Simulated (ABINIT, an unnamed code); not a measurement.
# Mo: vibrational entropy S against temperature, fitted and tested on a withheld row

System: Mo, 1 Mo in the cell, space group Im-3m. Cell as run: a = 2.738, b = 2.738, c = 2.738 Å, angles 109.5, 109.5, 109.5°, 1 atoms.

Method: DFT PBE, scalar-relativistic, plane waves, PseudoDojo norm-conserving pseudopotentials (ABINIT 10.8.3). Settings shared by all rows: cutoff 36 Ha, 16×16×16 k-mesh, nonlocal form Legendre, Gaussian occupations, smearing width 0.01 Ha, 4×4×4 q-mesh, DOS mesh 20×20×20. The base run prints -0.57 GPa, mostly the error of a finite basis; the relaxation, with a smoothed and higher cutoff, had brought the cell to rest. λ is 0.48 by tetrahedra on the dense mesh and 0.43 by the unnamed code's sums without a broadening; neither is converged in the meshes. These are harmonic frequencies at zero temperature: anharmonic shifts and linewidths and thermal expansion are left out. The cutoff lies under the value recommended for these files.

Harmonic thermodynamic functions per atom, summed over the density of states scaled to three modes an atom; melting is ignored.

The table, with one value held back:

| temperature (K) | vibrational entropy S (J/mol-atom/K) |
| --- | --- |
| 0 | 0.00 |
| 50 | 1.27 |
| 100 | 7.45 |
| 200 | 20.09 |
| 300 | 29.19 |
| 400 | 35.99 |
| 500 | ? |
| 600 | 45.84 |
| 700 | 49.63 |
| 800 | 52.92 |
| 900 | 55.83 |
| 1000 | 58.44 |

Fit the rows given and predict the vibrational entropy S at temperature = 500 K.

**Law.** At high temperature the harmonic entropy is S = 3R [ln(T/θ₀) + 1] + b/T², with kθ₀ the geometric mean of ħω, so S − 3R ln T is a straight line in 1/T² (3R = 24.943 J/(mol K), T in K). Only rows from 300 K up are used. In symbols, S − 3R ln T = c0 + c1 (10⁴/T²), with vibrational entropy S in J/mol-atom/K.

**Fit.** Least squares on 7 rows: the means are 0.0371096 for 10⁴/T² and -113.652 for S − 3R ln T; the sums about the means are Sxx = 0.00829651 and Sxy = 0.0638981. So c1 = Sxy/Sxx = 7.7018 and c0 = -113.652 − c1 × 0.0371096 = -113.937.

| temperature (K) | 10⁴/T² | S − 3R ln T | computed | fit | computed − fit |
| --- | --- | --- | --- | --- | --- |
| 300 | 0.11111 | -113.0817 | 29.19 | 29.190 | 0.000 |
| 400 | 0.0625 | -113.4575 | 35.99 | 35.992 | -0.002 |
| 600 | 0.027778 | -113.7212 | 45.84 | 45.838 | 0.002 |
| 700 | 0.020408 | -113.7762 | 49.63 | 49.626 | 0.004 |
| 800 | 0.015625 | -113.8169 | 52.92 | 52.920 | 0.000 |
| 900 | 0.012346 | -113.8449 | 55.83 | 55.833 | -0.003 |
| 1000 | 0.01 | -113.8629 | 58.44 | 58.443 | -0.003 |

The intercept is 3R (1 − ln θ₀), so θ₀ = exp(1 − c0/3R) = 262 K, or 182 cm⁻¹.

**Prediction.** At temperature = 500 K, 10⁴/T² = 0.04, the fit gives S − 3R ln T = -113.6289, so the law predicts 41.385 J/mol-atom/K. The computed value is 41.39 J/mol-atom/K, within one unit of its last digit of the prediction. The row lies between fitted rows, so this is an interpolation.

Wall times in the study that this comes from, which may hold more runs than are used here (ABINIT, PBE, Mo, 1 atom, k-mesh 16×16×16, cutoff 36 Ha), on shared hosts:

| run | q-mesh | hardware | wall time |
| --- | --- | --- | --- |
| single point | – | 16 MPI ranks of Arm Neoverse V1 | 7.1 s |
| phonons by linear response | 4×4×4 | 16 MPI ranks of Arm Neoverse V1 | 20 min |
| phonon density of states | 4×4×4 | 1 thread of Arm Neoverse V1 | 0.67 s |

Each time is that of one step. Some steps read the files of earlier runs, which need not all be listed here.

[Hosts, paths, dates, database ids (printed as entryN), source tags and the programs' standing remarks are cut or masked in the printed files.]
